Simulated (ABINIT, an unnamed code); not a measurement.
In doubt: one-shot GW on d or f shells is unsure (unnamed code), so the values of those runs are not to be relied on.

CsCu2I3 (Cmcm), treated twice.

```xyz
12
Lattice="5.2739 -6.5862 0.0000 5.2739 6.5862 0.0000 0.0000 0.0000 6.0972" Properties=species:S:1:pos:R:3 pbc="T T T"
Cs    5.2739    2.2683    1.5243
Cs    5.2739   -2.2683    4.5729
Cu    8.9763    0.0000    0.0000
Cu    1.5716    0.0000    3.0486
Cu    1.5716    0.0000    0.0000
Cu    8.9763    0.0000    3.0486
I     5.2739   -5.0003    1.5243
I     5.2739    5.0003    4.5729
I     7.5628   -1.5675    1.5243
I     2.9851    1.5675    4.5729
I     7.5628    1.5675    4.5729
I     2.9851   -1.5675    1.5243
```

The cell and positions come from the Crystallography Open Database and are kept as given unless a step says otherwise. Spin-orbit coupling is left out unless a run names it.

The first (ABINIT, G0W0 on LDA, norm-conserving files, 2×2×2 mesh, 163 bands, screening to 98 eV, Godby-Needs plasmon pole) moved the gap on the mesh from 1.75 eV to 3.39 eV.

**Question.** What gap does the second give (unnamed code, G0W0 on LDA, PAW, 2×2×2 mesh, 193 bands, screening to 97.96 eV, contour deformation)?

3.39 eV, that is +0.001 eV from the first. The starting gaps already differ by +0.02 eV, and the corrections by −0.02 eV.

In the G0W0 run levels were corrected at 1 k point alone, so a gap called «on the mesh» is the least over those, and an edge elsewhere would be missed.

The 2×2×2 mesh is coarse for this cell (its supercell is 12 Å along the shortest edge). The RPA ε∞ on it, from the LDA start, is 4.61, 4.64 and 4.75; such meshes misread the long-range screening, most where the gap is narrow.

Wall times in the study that this comes from, which may hold more runs than are used here (LDA, CsCu2I3, 12 atoms), on shared hosts:

| program | run | k-mesh | cutoff | bands | empty bands | screening cutoff | frequencies | hardware | wall time |
| --- | --- | --- | --- | --- | --- | --- | --- | --- | --- |
| unnamed code | G0W0 | 2×2×2 | 420 eV | – | 95 | 98 eV | contour deformation | 4 threads of Arm Neoverse V1 | 78 s |

Each time is that of one step. Some steps read the files of earlier runs, which need not all be listed here.

[Paths, hosts, dates, memory and timing lines, banners, echoed tables and standing remarks are left out of the program output.]

[Logs are printed without paths, hosts, clocks, repeated set-up lines and the standing remarks that a program may print on its own settings, such as how far it seeks lower states.]

[Runs of the session that timed out or met a known fault of the program may be left out.]

[Hosts, paths, dates, database ids (printed as entryN), source tags and the programs' standing remarks are cut or masked in the printed files.]

[G0W0 gaps are taken among the corrected bands and points alone; a level outside them can change the order at an edge.]

[Where the unnamed code stands beside ABINIT at settings called matched, ABINIT's density can come from a denser mesh and the files from another edition; pairs whose starting gaps differed by over 0.03 eV were left out, so agreement reads better than it is.]
